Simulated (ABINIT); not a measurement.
## AlAs (F-43m): refractive index against wavelength

The refractive index of AlAs (F-43m) below the direct gap (1.84 eV on the mesh) is read from one computed spectrum, n = √(Re ε).

The structure is cubic, space group F-43m (No. 216). The conventional cell has a = 5.661 Å, b = 5.661 Å, c = 5.661 Å, α = 90.00°, β = 90.00°, γ = 90.00°. As on site c has 4 Al at 2.45 Å as nearest neighbours. Al on site a has 4 As at 2.45 Å as nearest neighbours.

Method: ABINIT 10.8.3, LDA, independent particles, k-mesh 10×10×10, Lorentzian half width 0.04 eV.

Launch of the response step: `optic optic.abi`. The run took 53 s, its band step included, on 4 threads of Intel(R) Xeon(R) Processor @ 2.70GHz (shared host).

```tsv
wavelength (nm)	photon energy E (eV)	n
3000	0.413	3.2473
2000	0.620	3.2682
1550	0.800	?
1310	0.946	3.3219
1064	1.165	3.3757
```

In the single-oscillator model n² − 1 = E₀E_d/(E₀² − E²), so 1/(n² − 1) = E₀/E_d − E²/(E₀E_d) is linear in E².

Working, on the rows shown:

| x = E² (eV²) | y = 1/(n² − 1) |
| --- | --- |
| 0.170801 | 0.104767 |
| 0.384302 | 0.103294 |
| 0.895757 | 0.099651 |
| 1.35784 | 0.0961969 |

Means: x̄ = 0.70218, ȳ = 0.10098. Σ(x − x̄)(y − ȳ) = -0.006141, Σ(x − x̄)² = 0.8508. Slope = -0.006141 / 0.8508 = -0.007219; intercept = ȳ − slope · x̄ = 0.10605. Turned back into n, the line misses the rows shown by at most 0.0011.

Q: Predict the last column of the withheld row from the fit.

A: At x = 0.63984 the line gives y = 0.10143, that is 3.2953. The run gave 3.2944, so the interpolation is off by 0.00094, 0.7 % of the range in the table.

Refitted with all rows, the slope is -0.007222 and the intercept 0.10606. These give E₀ = √(intercept/−slope) = 3.83 eV and E_d = E₀/intercept = 36.1 eV; E₀ is 2.1 times the direct gap. The electronic limit at long wavelengths, without lattice vibrations, is n = √(1 + 1/intercept) = 3.229. Excitons are left out and so are local fields; LDA gaps are as a rule too small. The values come from a sum over the points of one k-mesh and carry its error, which grows as the direct gap shrinks. Spin-orbit coupling is left out.

[Logs are printed without paths, hosts, clocks, repeated set-up lines and the standing remarks that a program may print on its own settings, such as how far it seeks lower states.]
